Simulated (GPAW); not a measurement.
**Second-order optical response of SrLiAlO3**

How strongly does SrLiAlO3 double the frequency of light?

Main program and level: GPAW 26.7.0; DFT, RPBE, plane-wave PAW (GPAW data sets), scalar-relativistic, independent-particle second-harmonic generation.

## (1) Set-up

Symmetry: Cm, No. 8, monoclinic system. The conventional cell has a = 5.222 Å, b = 5.243 Å, c = 5.203 Å, α = 90.00°, β = 111.65°, γ = 90.00°. Nearest to Sr lie 10 O at 2.60 to 3.14 Å and 2 Li at 2.86 to 2.93 Å and 4 Al at 3.07 to 3.14 Å. Nearest to Al lie 5 O at 1.80 to 1.89 Å. O has 2 Al at 1.88 to 1.89 Å and 2 Li at 1.94 to 2.10 Å and 3 Sr at 2.71 to 3.14 Å nearest. O has 1 Al at 1.80 Å and 1 Li at 1.92 Å and 4 Sr at 2.60 to 2.63 Å nearest. Nearest to Li lie 5 O at 1.92 to 2.10 Å. Farther neighbours and most contacts between anions are not listed.

## (2) Ground state

First the ground state: is it a metal or has it a gap?

This step: DFT, RPBE, plane-wave PAW (GPAW data sets), scalar-relativistic, ground state (GPAW 26.7.0).

File gs.py:

```python
from ase import Atoms
from ase.dft.bandgap import bandgap
from gpaw import GPAW, PW, FermiDirac

atoms = Atoms(['Sr', 'Al', 'O', 'O', 'O', 'Li'],
              cell=[[2.610772795600, -2.621418079000, 0.000000000000],
                    [2.610772795600, 2.621418079000, 0.000000000000],
                    [-1.919005163300, 0.000000000000, 4.835659245800]],
              scaled_positions=[[0.916969000000, 0.916969000000, 0.081173000000],
                                [0.553169000000, 0.553169000000, 0.428171000000],
                                [0.083134000000, 0.595539000000, 0.506464000000],
                                [0.405444000000, 0.405444000000, 0.057169000000],
                                [0.595539000000, 0.083134000000, 0.506464000000],
                                [0.179080000000, 0.179080000000, 0.670557000000]],
              pbc=[True, True, True])
atoms.calc = GPAW(mode=PW(400), xc='RPBE', kpts={'size': (6, 6, 5), 'gamma': True},
                  occupations=FermiDirac(0.05), maxiter=150, txt='gs.txt')
print('energy (eV)', atoms.get_potential_energy())
print('Fermi level (eV)', atoms.calc.get_fermi_level())
print('valence electrons', atoms.calc.get_number_of_electrons())
print('gap (eV)', bandgap(atoms.calc, output=None)[0])
print('direct gap (eV)', bandgap(atoms.calc, direct=True, output=None)[0])
atoms.calc.write('gs.gpw')
```

On the command line:

```sh
$ OMP_NUM_THREADS=1 python gs.py
```

Numbers of over 12 decimals in the logs are rounded to 6 here.

Output:

```text
__  _  _
 | _ |_)|_||  |
 |__||  | ||/\| - 26.7.0

Versions:
  Python: 3.12.14
  ASE:    3.29.0
  Numpy:  2.5.5
  Scipy:  1.18.1
  Libxc:  7.0.0

Input parameters:
  mode=PW(ecut=400.0),
  kpts=MonkhorstPack(size=(6, 6, 5), gamma=True),
  maxiter=150,
  occupations=Occupations(name='fermi-dirac', width=0.05, fixmagmom=False),
  xc=XC(name='RPBE')

Diagonalizing LCAO Hamiltonian
Converting LCAO to pw mode

        Li  O
[...]
|         22 |        14.448 |     0.000 |
|         23 |        17.153 |     0.000 |

Gap: 3.010 eV
Transition (v -> c):
  (s=0, k=54, n=15, [0.50, 0.50, 0.40]) -> (s=0, k=0, n=16, [0.00, 0.00, 0.00])
Direct/indirect transitions are different
Direct gap: 4.064 eV
Transition at: (s=0, k=0, n=15, [0.00, 0.00, 0.00])

--- standard output ---
energy (eV) -30.743700
Fermi level (eV) 7.499102
valence electrons 32.0
gap (eV) 3.010347
direct gap (eV) 4.064482
[key lines of the parts left out:]
Converged in 10 steps
Free energy:     -30.743700
dipole moment: (12.645493, -0.000000, -16.817115)  # |e|*Ang
```

The job ended after 20 s (1 thread of Intel Xeon 6975P-C (Granite Rapids), shared host; peak memory 0.18 GiB).

Read-outs, printed or worked out from the files:

```
energy                 : -30.74 eV
Fermi energy           : 7.499 eV
gap on the k-mesh      : 3.010 eV
direct gap on the mesh : 4.064 eV
electrons              : 32
```

There is a gap, 3.01 eV on this mesh (points off the mesh can give less).

## (3) Momentum matrix elements

Second-order sums need momentum matrix elements between all pairs of bands on a mesh that isn't folded by the point group.

This step: DFT, RPBE, plane-wave PAW (GPAW data sets), scalar-relativistic, bands at fixed density, momentum matrix elements (GPAW 26.7.0).

File nlo.py:

```python
from ase.dft.bandgap import bandgap
from gpaw import GPAW, FermiDirac
from gpaw.nlopt.matrixel import make_nlodata

calc = GPAW('gs.gpw').fixed_density(kpts={'size': (6, 6, 6), 'gamma': False}, nbands=44, convergence={'bands': 38},
                                    occupations=FermiDirac(0.001), symmetry={'point_group': False, 'time_reversal': True}, txt='nlo.txt')
print('gap (eV)', bandgap(calc, output=None)[0])
print('direct gap (eV)', bandgap(calc, direct=True, output=None)[0])
print('top band over the Fermi level (eV)', min(calc.get_eigenvalues(kpt=k)[37] for k in range(len(calc.get_ibz_k_points()))) - calc.get_fermi_level())
calc.write('nlo.gpw', mode='all')
make_nlodata('nlo.gpw', ni=4, nf=38).write('mml.npz')
```

On the command line:

```sh
$ OMP_NUM_THREADS=1 python nlo.py
```

Output:

```text
Diagonalizing LCAO Hamiltonian
Converting LCAO to pw mode
convergence criteria:
- Maximum integral of absolute [eigenst]ate change: 4e-08 eV^2 / valence electron
maximum number of iterations: 150

SCF iterations
|iter     |      energy | eigst |  dens |
|iter:   1||             | +2.97 |       |
|iter:   2||             | +1.64 |       |
|iter:   3||             | +0.66 |       |
[...]
|iter:  10||             | -6.25 |       |
|iter:  11||             | -7.13 |       |
|iter:  12||             | -7.61c|       |
SCF steps: 12
  __  _  _
 | _ |_)|_||  |
[...]
Versions:
  Python: 3.12.14
  ASE:    3.29.0
  Numpy:  2.5.5
  Scipy:  1.18.1
  Libxc:  7.0.0

Input parameters:
  mode=PW(ecut=400.0),
  convergence={'bands': 38},
  gpts=array([18, 18, 24]),
  kpts=MonkhorstPack(size=(6, 6, 6), gamma=False),
  maxiter=150,
  nbands=44,
  occupations=Occupations(name='fermi-dirac', width=0.001, fixmagmom=False),
  parallel={},
  symmetry=Symmetry(point_group=False),
  xc=XC(name='RPBE')

--- standard output ---
gap (eV) 3.550540
direct gap (eV) 4.330039
top band over the Fermi level (eV) 20.320657
At least 0.01 GB of memory is required on master.
Calculating momentum matrix elements for spin channel 0.
9.914835s |----------------------------------------| Time: 5.801s
```

Run time: 82 s. Hardware: 1 thread; peak memory 0.31 GiB.

Read-outs, printed or worked out from the files:

* direct gap on the mesh: 4.330 eV

## (4) Second-harmonic generation

The second-order response, which needs sums over three bands.

This step: DFT, RPBE, plane-wave PAW (GPAW data sets), scalar-relativistic, independent-particle second-harmonic generation (GPAW 26.7.0).

File shg.py:

```python
import numpy as np
from gpaw.mpi import world
from gpaw.nlopt.basic import NLOData
from gpaw.nlopt.shg import get_shg

nlodata = NLOData.load('mml.npz', comm=world)
w = np.linspace(0.05, 6, 121)
for pol in ['xxx', 'xxz', 'xyy', 'xzz']:
    x = get_shg(nlodata, freqs=w, eta=0.1, pol=pol, eshift=0.5, gauge='lg', out_name=f'shg_{pol}.npy')
    np.savetxt(f'shg_{pol}.txt', np.c_[w, x[1].real * 1e12, x[1].imag * 1e12], fmt='%.5g', header='eV, Re and Im chi(2) in pm/V')
```

On the command line:

```sh
$ OMP_NUM_THREADS=1 python shg.py
```

Output:

```text

--- standard output ---
Calculating SHG spectrum (in 1 cores).
Calculation in the lg gauge for element xxx.
At least 34.29 MB of memory is required.
27.700996s |----------------------------------------| Time: 13.773s

Calculating SHG spectrum (in 1 cores).
Calculation in the lg gauge for element xxz.
At least 34.29 MB of memory is required.
28.260861s |----------------------------------------| Time: 14.059s

Calculating SHG spectrum (in 1 cores).
Calculation in the lg gauge for element xyy.
At least 34.29 MB of memory is required.
26.965470s |----------------------------------------| Time: 13.906s

Calculating SHG spectrum (in 1 cores).
Calculation in the lg gauge for element xzz.
At least 34.29 MB of memory is required.
27.802397s |----------------------------------------| Time: 13.845s
```

Run time: 56 s. Hardware: 1 thread; peak memory 0.1 GiB.

This step gave:

```
largest chi(2) component at low energy : 1.237 pm/V
largest chi(2) at a resonance          : 55.65 pm/V
```

Sum at mesh points, not converged in k. The |χ(2)(−2ω;ω,ω)| by pump photon energy:

| pump photon energy (eV) | xxx (pm/V) | xxz (pm/V) | xyy (pm/V) | xzz (pm/V) |
| --- | --- | --- | --- | --- |
| 0.25 | 1.21 | 1.24 | 0.267 | 0.210 |
| 0.50 | 1.25 | 1.24 | 0.290 | 0.207 |
| 0.75 | 1.32 | 1.25 | 0.331 | 0.199 |
| 1.00 | 1.43 | 1.26 | 0.399 | 0.187 |
| 1.25 | 1.61 | 1.28 | 0.506 | 0.165 |
| 1.50 | 1.88 | 1.29 | 0.681 | 0.127 |
| 1.75 | 2.32 | 1.32 | 0.988 | 0.0664 |
| 2.00 | 3.13 | 1.40 | 1.60 | 0.147 |
| 2.25 | 5.08 | 1.94 | 3.25 | 0.592 |
| 2.50 | 6.94 | 5.48 | 6.36 | 1.60 |
| 2.75 | 8.04 | 2.36 | 6.33 | 2.89 |
| 3.00 | 13.8 | 13.6 | 9.94 | 9.53 |
| 3.25 | 9.40 | 20.4 | 4.49 | 3.77 |
| 3.50 | 10.6 | 23.2 | 13.0 | 8.62 |
| 3.75 | 15.3 | 17.9 | 15.1 | 6.89 |
| 4.00 | 11.9 | 30.4 | 12.0 | 9.21 |
| 4.25 | 7.77 | 39.1 | 11.0 | 10.4 |
| 4.50 | 5.66 | 51.3 | 10.9 | 6.94 |
| 4.75 | 9.59 | 47.1 | 4.89 | 3.69 |
| 5.00 | 13.5 | 41.7 | 4.61 | 5.90 |
| 5.25 | 9.00 | 34.0 | 4.47 | 3.72 |
| 5.50 | 8.51 | 28.6 | 5.32 | 11.9 |
| 5.75 | 10.4 | 14.7 | 6.74 | 22.3 |
| 6.00 | 14.7 | 3.24 | 6.95 | 15.5 |

## (5) Scissors in SHG of 1.5 eV

The gap is opened by hand; the transitions move up and the static response falls.

File shg.py:

```python
import numpy as np
from gpaw.mpi import world
from gpaw.nlopt.basic import NLOData
from gpaw.nlopt.shg import get_shg

nlodata = NLOData.load('mml.npz', comm=world)
w = np.linspace(0.05, 6, 121)
for pol in ['xxx', 'xxz']:
    x = get_shg(nlodata, freqs=w, eta=0.05, pol=pol, eshift=1.5, gauge='lg', out_name=f'shg_{pol}.npy')
    np.savetxt(f'shg_{pol}.txt', np.c_[w, x[1].real * 1e12, x[1].imag * 1e12], fmt='%.5g', header='eV, Re and Im chi(2) in pm/V')
```

On the command line:

```sh
$ OMP_NUM_THREADS=1 python shg.py
```

Output:

```text

--- standard output ---
Calculating SHG spectrum (in 1 cores).
Calculation in the lg gauge for element xxx.
At least 34.29 MB of memory is required.
27.230095s |----------------------------------------| Time: 17.157s

Calculating SHG spectrum (in 1 cores).
Calculation in the lg gauge for element xxz.
At least 34.29 MB of memory is required.
28.817044s |----------------------------------------| Time: 13.839s
```

Wall time 32 s (1 thread); peak memory 0.1 GiB.

This step gave:

| Item | Value |
| --- | --- |
| largest chi(2) component at low energy | 1.029 pm/V |
| largest chi(2) at a resonance | 54.88 pm/V |

Sum at mesh points, not converged in k. Table of |χ(2)(−2ω;ω,ω)| by pump photon energy:

| pump photon energy (eV) | xxx (pm/V) | xxz (pm/V) |
| --- | --- | --- |
| 0.2 | 0.862 | 1.03 |
| 0.4 | 0.874 | 1.03 |
| 0.6 | 0.896 | 1.04 |
| 0.8 | 0.928 | 1.05 |
| 1.0 | 0.972 | 1.06 |
| 1.2 | 1.03 | 1.07 |
| 1.4 | 1.11 | 1.08 |
| 1.6 | 1.21 | 1.09 |
| 1.8 | 1.36 | 1.11 |
| 2.0 | 1.55 | 1.13 |
| 2.2 | 1.84 | 1.15 |
| 2.4 | 2.30 | 1.19 |
| 2.6 | 3.14 | 1.35 |
| 2.8 | 5.28 | 2.37 |
| 3.0 | 5.99 | 8.45 |
| 3.2 | 8.30 | 5.23 |
| 3.4 | 14.1 | 13.7 |
| 3.6 | 9.94 | 15.0 |
| 3.8 | 11.8 | 20.6 |
| 4.0 | 10.0 | 24.8 |
| 4.2 | 17.9 | 11.2 |
| 4.4 | 17.5 | 24.6 |
| 4.6 | 18.0 | 36.1 |
| 4.8 | 8.86 | 39.6 |
| 5.0 | 6.53 | 44.9 |
| 5.2 | 14.8 | 48.7 |
| 5.4 | 13.7 | 37.2 |
| 5.6 | 10.7 | 28.2 |
| 5.8 | 7.29 | 22.4 |
| 6.0 | 7.08 | 25.6 |

The low-energy χ(2) xxz goes from 1.24 to 1.03 pm/V, at about the same cost with the bands' step included (this step alone took 32 s, against 56 s).

## (6) Results

* largest chi(2) component at low energy (second-harmonic generation, xxz, scissors 0.5 eV): 1.24 pm/V
* largest chi(2) component at low energy (scissors in SHG of 1.5 eV, xxz): 1.03 pm/V

**Reading.** χ(2) at low energy, read on the largest component that both runs hold, moves in “scissors in SHG of 1.5 eV” (-17 %). The largest component at low energy is 1.24 pm/V with a scissors shift of 0.5 eV; the highest resonance of the components run reaches 56 pm/V on the program's fine grid, a height that hangs on mesh and broadening. Heights and fine structure depend on the k-mesh and the broadening typed. These are independent-particle sums without local fields or excitons; the scissors shift is typed, and χ(2) falls as the gap grows. Second-order sums converge slowly in k, and this mesh is coarse, so single components can be off by a large factor. Besides steps told in other documents, this task had 1 run with a known fault of program or setting; those not told in a step above aren't shown.

[Machine, clock and banner lines and Python warnings are left out of the logs.]

[Logs are printed without paths, hosts, clocks, repeated set-up lines and the standing remarks that a program may print on its own settings, such as how far it seeks lower states.]

[Hosts, paths, dates, database ids (printed as entryN), source tags and the programs' standing remarks are cut or masked in the printed files.]
